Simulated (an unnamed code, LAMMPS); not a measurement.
# Zn in place of Ga at several sites of Ga2O3 with crystalline order left by the classical run (65 atoms)

At which site of Ga2O3 with crystalline order left by the classical run (65 atoms) does Zn in place of Ga cost least, and what about the site decides it?

Calculated with the unnamed code; Kohn-Sham DFT, revPBE, PAW (set soft_1), plane waves.

### Step 1. Starting point

The cell holds 65 atoms: 26 Ga and 39 O. Its edges and angles: a = 8.658 Å, b = 8.658 Å, c = 8.658 Å, α = 90.0°, β = 90.0°, γ = 90.0°. 65 atoms (26 Fe, 39 O) placed at random at 4.44 g/cm³, melted at 5000 K for 10 ps at fixed volume with the Morse and Coulomb pair potential with partial charges (Pedone, Malavasi, Menziani, Cormack and Segre, J. Phys. Chem. B 110, 11780 (2006)). Quenched from 5000 K to 300 K at 100 K/ps and fixed volume, held 10 ps at zero pressure, then minimised at fixed cell. Then Fe was replaced by Ga and the cell scaled by 1.003 (the potential has no terms for the new elements, so the cell is a start for a DFT relaxation).

Limits known from the start: The quench rate of 100 K/ps is orders of magnitude faster than experiment, which tends to freeze in extra defects. The network of bonds at the start is that of the classical potential that made the cell, and needn't be the one that DFT or experiment would give. Sampling is at Γ alone, for a cell whose shortest periodic width is 9 Å.

### Step 2. Single point at the start

A single point comes first, to see the forces before anything moves.

Contents of input.yaml:

```yaml
crystal:
  lattice:
    - [8.65831, 0.0, 0.0]
    - [0.0, 8.65831, 0.0]
    - [0.0, 0.0, 8.65831]
  atoms:
    - { symbol: Ga, position: [0.82692, 0.2082, 0.53643] }
    - { symbol: Ga, position: [0.2589, 0.57853, 0.27365] }
    - { symbol: Ga, position: [0.54117, 0.40649, 0.11762] }
    - { symbol: Ga, position: [0.05527, 0.53816, 0.99994] }
    - { symbol: Ga, position: [0.77039, 0.00244, 0.22593] }
    - { symbol: Ga, position: [0.20508, 0.69494, 0.69455] }
    - { symbol: Ga, position: [0.43763, 0.90279, 0.31372] }
    - { symbol: Ga, position: [0.92221, 0.18678, 0.91538] }
    - { symbol: Ga, position: [0.46566, 0.23531, 0.39637] }
    - { symbol: Ga, position: [0.539, 0.07878, 0.97057] }
    - { symbol: Ga, position: [0.59085, 0.57322, 0.46296] }
    - { symbol: Ga, position: [0.1483, 0.38267, 0.54738] }
    - { symbol: Ga, position: [0.85962, 0.81686, 0.88048] }
    - { symbol: Ga, position: [0.59263, 0.33103, 0.71105] }
    - { symbol: Ga, position: [0.47468, 0.7581, 0.94121] }
    - { symbol: Ga, position: [0.32009, 0.42074, 0.84012] }
    - { symbol: Ga, position: [0.15833, 0.89642, 0.0344] }
    - { symbol: Ga, position: [0.11326, 0.0792, 0.36559] }
    - { symbol: Ga, position: [0.29668, 0.09624, 0.7053] }
    - { symbol: Ga, position: [0.86888, 0.51662, 0.72096] }
    - { symbol: Ga, position: [0.60842, 0.91571, 0.61171] }
    - { symbol: Ga, position: [0.96606, 0.68265, 0.42439] }
    - { symbol: Ga, position: [0.01092, 0.94804, 0.63574] }
    - { symbol: Ga, position: [0.75792, 0.65692, 0.14699] }
    - { symbol: Ga, position: [0.22627, 0.2497, 0.10267] }
    - { symbol: Ga, position: [0.93151, 0.3677, 0.2639] }
    - { symbol: O, position: [0.27103, 0.46978, 0.06224] }
    - { symbol: O, position: [0.48265, 0.77167, 0.49105] }
    - { symbol: O, position: [0.44123, 0.20337, 0.16667] }
    - { symbol: O, position: [0.35837, 0.94768, 0.93629] }
    - { symbol: O, position: [0.16644, 0.32292, 0.32553] }
    - { symbol: O, position: [0.02188, 0.89078, 0.41601] }
    - { symbol: O, position: [0.61676, 0.03362, 0.39511] }
    - { symbol: O, position: [0.8199, 0.29581, 0.75448] }
    - { symbol: O, position: [0.74475, 0.12999, 0.03042] }
    - { symbol: O, position: [0.2338, 0.21796, 0.87925] }
    - { symbol: O, position: [0.73655, 0.42998, 0.20978] }
    - { symbol: O, position: [0.13532, 0.06521, 0.15335] }
    - { symbol: O, position: [0.84615, 0.59195, 0.93707] }
    - { symbol: O, position: [0.75299, 0.69891, 0.36762] }
    - { symbol: O, position: [0.37912, 0.62211, 0.7947] }
    - { symbol: O, position: [0.12002, 0.72388, 0.91902] }
    - { symbol: O, position: [0.00461, 0.32995, 0.05166] }
    - { symbol: O, position: [0.92752, 0.44062, 0.49481] }
    - { symbol: O, position: [0.32384, 0.07143, 0.4282] }
    - { symbol: O, position: [0.55345, 0.61732, 0.07581] }
    - { symbol: O, position: [0.44368, 0.47013, 0.33127] }
    - { symbol: O, position: [0.64022, 0.31381, 0.49666] }
    - { symbol: O, position: [0.57687, 0.90356, 0.13665] }
    - { symbol: O, position: [0.10089, 0.47039, 0.76184] }
    - { symbol: O, position: [0.51902, 0.10187, 0.71702] }
    - { symbol: O, position: [0.66168, 0.54757, 0.66593] }
    - { symbol: O, position: [0.5186, 0.33565, 0.91022] }
    - { symbol: O, position: [0.01896, 0.58265, 0.2233] }
    - { symbol: O, position: [0.99668, 0.99345, 0.8605] }
    - { symbol: O, position: [0.89589, 0.16183, 0.33118] }
    - { symbol: O, position: [0.88107, 0.84437, 0.10649] }
    - { symbol: O, position: [0.80804, 0.0079, 0.62283] }
    - { symbol: O, position: [0.28268, 0.784, 0.20529] }
    - { symbol: O, position: [0.18335, 0.60301, 0.48967] }
    - { symbol: O, position: [0.64981, 0.84591, 0.83209] }
    - { symbol: O, position: [0.07445, 0.16984, 0.58741] }
    - { symbol: O, position: [0.35629, 0.33738, 0.62039] }
    - { symbol: O, position: [0.94495, 0.72574, 0.66462] }
    - { symbol: O, position: [0.22111, 0.90184, 0.66272] }
kpoints:
  mp_grid: { grid: [1, 1, 1] }
hamiltonian:
  xc: revpbe
  pseudopotentials: { kind: paw, paw: { folder: soft_1 } }
scf:
  occupations: { method: fixed }
output:
  forces: true
```

Launch:

```bash
$ dft run input.yaml --threads 4 --pin off --max-ram 8192MiB --backend cpu --events-out ev --progress --plain --runs-dir out
```

Numbers of over 12 decimals in the logs are rounded to 6 here.

Output:

```text
Engine: dft, x86_64-unknown-linux-gnu
Pseudopotentials: kind: paw
Pseudopotential: Ga, paw, valence charge 13, recommended cutoff 420 eV (normal), soft_1/Ga.paw
Pseudopotential: O, paw, valence charge 6, recommended cutoff 420 eV (normal), soft_1/O.paw
[... 5 lines on functional and potentials left out ...]
Crystal: 65 atoms, lattice volume = 649.082 Å³
Basis set: ecut = 420 eV, 12797 PW (Γ), exchange–correlation on 120×120×120 points (8 copies of the dense FFT grid, shifted against one another)
Bands: 351, of which v1, the nominal top of the filled ones, is band 286 counted from 1 (285 counted from 0)
Symmetry: 1 space group operations
Space group: P1 (ITA 1), of the structure as read, at distance tolerance 8.7e-5 Å
k-points: 1
[... 7 lines on functional and potentials left out ...]
Initial density: superposition of atomic densities (chi_scale 0.1, normalization cell, long waves kept (reshape's long-wave potential 0.13 eV rms))
Initial wavefunctions: pseudopotential atomic-orbital guess
Functional: x = revpbe(κ = 1.245, μ = 0.219515), c = pbe(β = 0.066725)
SCF iter   1: F=—  HF=-120663.684402 eV  |F-HF|=—  |Δ(HF+E_count)|=         —  Δρ=1.26e-1  dr2=4.85e1  ethr=3.10e-3  ⟨swp⟩=4.0  Hψ=926  notcnv=0  defer=58
preconditioner: auto → Resta (q_TF=auto, 2.671 Å⁻¹)  ε∞=4.4  [insulator: Δε(μ)=2.212 eV  Ē_g=18.795 eV  n_scr=202 (ndim 8)  ℏωp=34.9 eV  f_vac=0.001  ε∞_Penn≈4.4]
SCF iter   2: F=—  HF=-120651.611122 eV  |F-HF|=—  |Δ(HF+E_count)|=    1.21e1  Δρ=5.70e-2  dr2=9.71e0  ethr=3.10e-3  ⟨swp⟩=2.0  Hψ=637  notcnv=0  defer=58
SCF iter   3: F=—  HF=-120648.416555 eV  |F-HF|=—  |Δ(HF+E_count)|=    3.19e0  Δρ=1.66e-2  dr2=1.27e0  ethr=1.70e-3  ⟨swp⟩=2.0  Hψ=411  notcnv=0  defer=60
SCF iter   4: F=—  HF=-120648.136287 eV  |F-HF|=—  |Δ(HF+E_count)|=   2.80e-1  Δρ=4.93e-3  dr2=1.30e-1  ethr=2.23e-4  ⟨swp⟩=2.0  Hψ=544  notcnv=0  defer=62
SCF iter   5: F=—  HF=-120648.234027 eV  |F-HF|=—  |Δ(HF+E_count)|=   9.77e-2  Δρ=2.76e-3  dr2=3.75e-2  ethr=2.28e-5  ⟨swp⟩=2.0  Hψ=654  notcnv=0  defer=63
SCF iter   6: F=—  HF=-120648.264787 eV  |F-HF|=—  |Δ(HF+E_count)|=   3.08e-2  Δρ=7.43e-4  dr2=3.05e-3  ethr=6.56e-6  ⟨swp⟩=3.0  Hψ=582  notcnv=0  defer=63
SCF iter   7: F=—  HF=-120648.267256 eV  |F-HF|=—  |Δ(HF+E_count)|=   2.47e-3  Δρ=5.69e-4  dr2=1.74e-3  ethr=5.33e-7  ⟨swp⟩=2.0  Hψ=581  notcnv=0  defer=63
SCF iter   8: F=—  HF=-120648.267251 eV  |F-HF|=—  |Δ(HF+E_count)|=   5.59e-6  Δρ=1.06e-4  dr2=7.31e-5  ethr=3.03e-7  ⟨swp⟩=2.0  Hψ=575  notcnv=0  defer=63
SCF iter   9: F=—  HF=-120648.267046 eV  |F-HF|=—  |Δ(HF+E_count)|=   2.05e-4  Δρ=6.54e-5  dr2=2.27e-5  ethr=1.28e-8  ⟨swp⟩=2.0  Hψ=579  notcnv=0  defer=58
SCF iter  10: F=—  HF=-120648.267050 eV  |F-HF|=—  |Δ(HF+E_count)|=   4.17e-6  Δρ=3.25e-5  dr2=5.58e-6  ethr=3.98e-9  ⟨swp⟩=2.0  Hψ=579  notcnv=0  defer=58
SCF iter  11: F=—  HF=-120648.267053 eV  |F-HF|=—  |Δ(HF+E_count)|=   3.13e-6  Δρ=1.20e-5  dr2=8.21e-7  ethr=9.75e-10  ⟨swp⟩=2.0  Hψ=542  notcnv=0  defer=58
SCF iter  12: F=—  HF=-120648.267054 eV  |F-HF|=—  |Δ(HF+E_count)|=   8.05e-7  Δρ=5.77e-6  dr2=1.95e-7  ethr=1.43e-10  ⟨swp⟩=2.0  Hψ=579  notcnv=0  defer=58
SCF iter  13: F=-120648.267054 eV  HF=-120648.267054 eV  |F-HF|=7.54e-9  |Δ(HF+E_count)|=   8.53e-8  Δρ=1.11e-6  dr2=9.47e-9  ethr=1.75e-11  ⟨swp⟩=4.0  Hψ=1174  notcnv=0
SCF 1 converged in 13 iterations: F = -120648.267054 eV  dr2 = 9.47e-9
  greatest PAW one-centre occupation: 0.998 electrons in one spin orbital (limit 2), on the Ga atom at site 22 (counted from 0), in its partial waves of l = 2
SCF converged after 13 iterations
Free energy (F): -120648.267054 eV
Harris-Foulkes:  -120648.267054 eV  (|F-HF|=7.54e-9)
Internal energy: -120648.267054 eV  (E = F + TS)
E sigma→0 (E₀):  -120648.267054 eV
Fermi energy:    9.538408 eV
--- Per-component energies (eV) ---
  E_band       = -176.244399
  E_kinetic    = 9536.140587
  E_local      = -43742.838758  (includes V_loc(G=0)·N_el)
  E_nonlocal   = -233.417570
  E_hartree    = 25975.198163
  E_xc         = -4415.130026
  E_vxc        = -4989.138865  (∫ρ·V_xc dr)
  E_paw        = -58536.417612  (= ΣΔE_a)
  E_vpaw       = -12697.409264  (= ΣTr[D̂ρ^β])
  E_aug_tail   = 0.024881  (compensation charges beyond the density's cutoff)
  E_ewald      = -49228.899683
  E_core_change = -2.927035  (= ΣΔE_core)
  E_smearing   = -0.000000  (= −TS)
  E_closure    = 0.000000  (closes the sum)
  Σ components = -120648.267054   (vs F -120648.267054, Δ=0.00e0)
--- Forces (eV/Å), atoms counted from 1 ---
  atom   1  Ga     0.56746958    -0.23068458     0.24716805
  atom   2  Ga    -0.43706898     0.22374751    -0.05777351
  atom   3  Ga     0.40463439    -0.09747934     0.17383762
  atom   4  Ga    -0.06847056     0.23016621    -0.03811806
  atom   5  Ga    -1.27554155    -0.14933631    -0.78253220
  atom   6  Ga    -0.43210900    -0.63702639     0.45775263
  atom   7  Ga     0.73913076    -0.09637976    -0.05786423
  atom   8  Ga    -1.21846023    -0.05551968     0.02214100
  atom   9  Ga    -0.09208637    -0.75481445    -0.30500553
  atom  10  Ga     0.23160374    -0.40363368     0.56667289
  atom  11  Ga     0.72148184     0.95161671    -0.08008312
  atom  12  Ga    -0.44186618     0.20166168    -0.19339534
  atom  13  Ga    -0.23567375    -0.34121456     0.61438843
  atom  14  Ga     0.16661382     0.17262888    -0.26046911
[...]
atom  64  O      0.05947470    -0.05695218     0.00770548
  atom  65  O      0.02615096     0.28526687    -0.22859557
  max |Σ_I F_I| component: 1.69e-5 eV/Å
```

Run time: 5.7 s. Hardware: 4 threads of Intel Xeon Platinum 8375C at 2.90GHz (Ice Lake), shared host; peak memory 0.93 GiB.

The column dr2 measures how far the density is from self-consistency, as an energy; F and HF (Harris–Foulkes) agree once it is small.

The r.m.s. force at the start is 0.37 eV/Å.

### Step 3. Relaxation

With the cell held, the atoms are moved downhill towards a nearby minimum.

Contents of input.yaml:

```yaml
crystal:
  lattice:
    - [8.65831, 0.0, 0.0]
    - [0.0, 8.65831, 0.0]
    - [0.0, 0.0, 8.65831]
  atoms:
    [... the 65 atom lines of step 2 ...]
kpoints:
  mp_grid: { grid: [1, 1, 1] }
hamiltonian:
  xc: revpbe
  pseudopotentials: { kind: paw, paw: { folder: soft_1 } }
scf:
  occupations: { method: fixed }
output:
  forces: true
relax:
  f_tol: 0.05
  max_steps: 120
```

Output:

```text
[...]
Crystal: 65 atoms, lattice volume = 649.082 Å³
Basis set: ecut = 420 eV, 12797 PW (Γ), exchange–correlation on 120×120×120 points (8 copies of the dense FFT grid, shifted against one another)
Bands: 351, of which v1, the nominal top of the filled ones, is band 286 counted from 1 (285 counted from 0)
Symmetry: 1 space group operations
[...]
k-points: 1
[...]
SCF iter   1: F=—  HF=-120663.684402 eV  |F-HF|=—  |Δ(HF+E_count)|=         —  Δρ=1.26e-1  dr2=4.85e1  ethr=3.10e-3  ⟨swp⟩=4.0  Hψ=926  notcnv=0  defer=58
[...]
SCF iter   9: F=—  HF=-120648.267046 eV  |F-HF|=—  |Δ(HF+E_count)|=   1.24e-4  Δρ=6.54e-5  dr2=2.29e-5  ethr=1.09e-8  ⟨swp⟩=4.0  Hψ=1171  notcnv=0
SCF iter  10: F=-120648.267050 eV  HF=-120648.267050 eV  |F-HF|=3.57e-7  |Δ(HF+E_count)|=   4.18e-6  Δρ=3.25e-5  dr2=5.59e-6  ethr=4.00e-9  ⟨swp⟩=2.0  Hψ=960  notcnv=0
SCF 1 converged in 10 iterations: F = -120648.267050 eV  dr2 = 5.59e-6
[...]
relax step   1: F+E_penalty+E_count = -120648.26705010 eV  Δ(F+E_penalty+E_count) = +0.000e0 eV  max|allowed force component| = 1.275e0 eV/Å  Δτ_max = 0.0000 Å  (10 SCF iters, dr2 threshold 6.25e-5 eV, accepted)
[...]
relax step   2: F+E_penalty+E_count = -120649.07493859 eV  Δ(F+E_penalty+E_count) = -8.079e-1 eV  max|allowed force component| = 8.905e-1 eV/Å  Δτ_max = 0.0837 Å  (6 SCF iters, dr2 threshold 1.00e-4 eV, accepted)
[...]
relax step   3: F+E_penalty+E_count = -120649.59044083 eV  Δ(F+E_penalty+E_count) = -5.155e-1 eV  max|allowed force component| = 6.693e-1 eV/Å  Δτ_max = 0.1098 Å  (7 SCF iters, dr2 threshold 4.96e-5 eV, accepted)
relax step   4: F+E_penalty+E_count = -120649.99327723 eV  Δ(F+E_penalty+E_count) = -4.028e-1 eV  max|allowed force component| = 3.549e-1 eV/Å  Δτ_max = 0.2000 Å  (7 SCF iters, dr2 threshold 1.00e-4 eV, accepted)
relax step   5: F+E_penalty+E_count = -120650.12345105 eV  Δ(F+E_penalty+E_count) = -1.302e-1 eV  max|allowed force component| = 8.451e-2 eV/Å  Δτ_max = 0.2000 Å  (7 SCF iters, dr2 threshold 3.54e-5 eV, accepted)
[...]
relax step   6: F+E_penalty+E_count = -120650.13107348 eV  Δ(F+E_penalty+E_count) = -7.622e-3 eV  max|allowed force component| = 2.763e-2 eV/Å  Δτ_max = 0.0677 Å  (9 SCF iters, accepted)
SCF converged after 9 iterations
Free energy (F): -120650.131073 eV
[...]
Internal energy: -120650.131073 eV  (E = F + TS)
E sigma→0 (E₀):  -120650.131073 eV
Fermi energy:    9.603223 eV
[...]
Σ components = -120650.131073   (vs F -120650.131073, Δ=0.00e0)
--- Forces (eV/Å), atoms counted from 1 ---
  atom   1  Ga     0.00532797    -0.00054180    -0.00686183
  atom   2  Ga    -0.00610724    -0.00360721    -0.00279131
  atom   3  Ga     0.00543823     0.00852986     0.00899709
  atom   4  Ga     0.00698666    -0.00227198     0.00922416
[...]
atom  65  O      0.00995267     0.00806811     0.00223693
  max |Σ_I F_I| component: 3.20e-5 eV/Å
--- Relaxed structure (6 steps of the walk, 6 accepted, 0 SCFs on fresh bases) ---
  F+E_penalty+E_count = -120650.13107348 eV   max|allowed force component| = 2.763e-2 eV/Å
  atoms:
    - { symbol: Ga, position: [0.838840, 0.221932, 0.527221] }
    - { symbol: Ga, position: [0.256953, 0.563001, 0.277333] }
    - { symbol: Ga, position: [0.543543, 0.415821, 0.111562] }
    - { symbol: Ga, position: [0.054645, 0.537218, 0.996091] }
[...]
- { symbol: O, position: [0.213064, 0.904680, 0.662659] }
```

Wall time 22 s (4 threads); peak memory 0.94 GiB.

The relaxation converged after 6 steps, 1.86 eV below its start, with a largest force component of 0.028 eV/Å.

(Part 1 of 3 ends here.)

[Logs are printed without paths, hosts, clocks, repeated set-up lines and the standing remarks that a program may print on its own settings, such as how far it seeks lower states.]

[Hosts, paths, dates, database ids (printed as entryN), source tags and the programs' standing remarks are cut or masked in the printed files.]
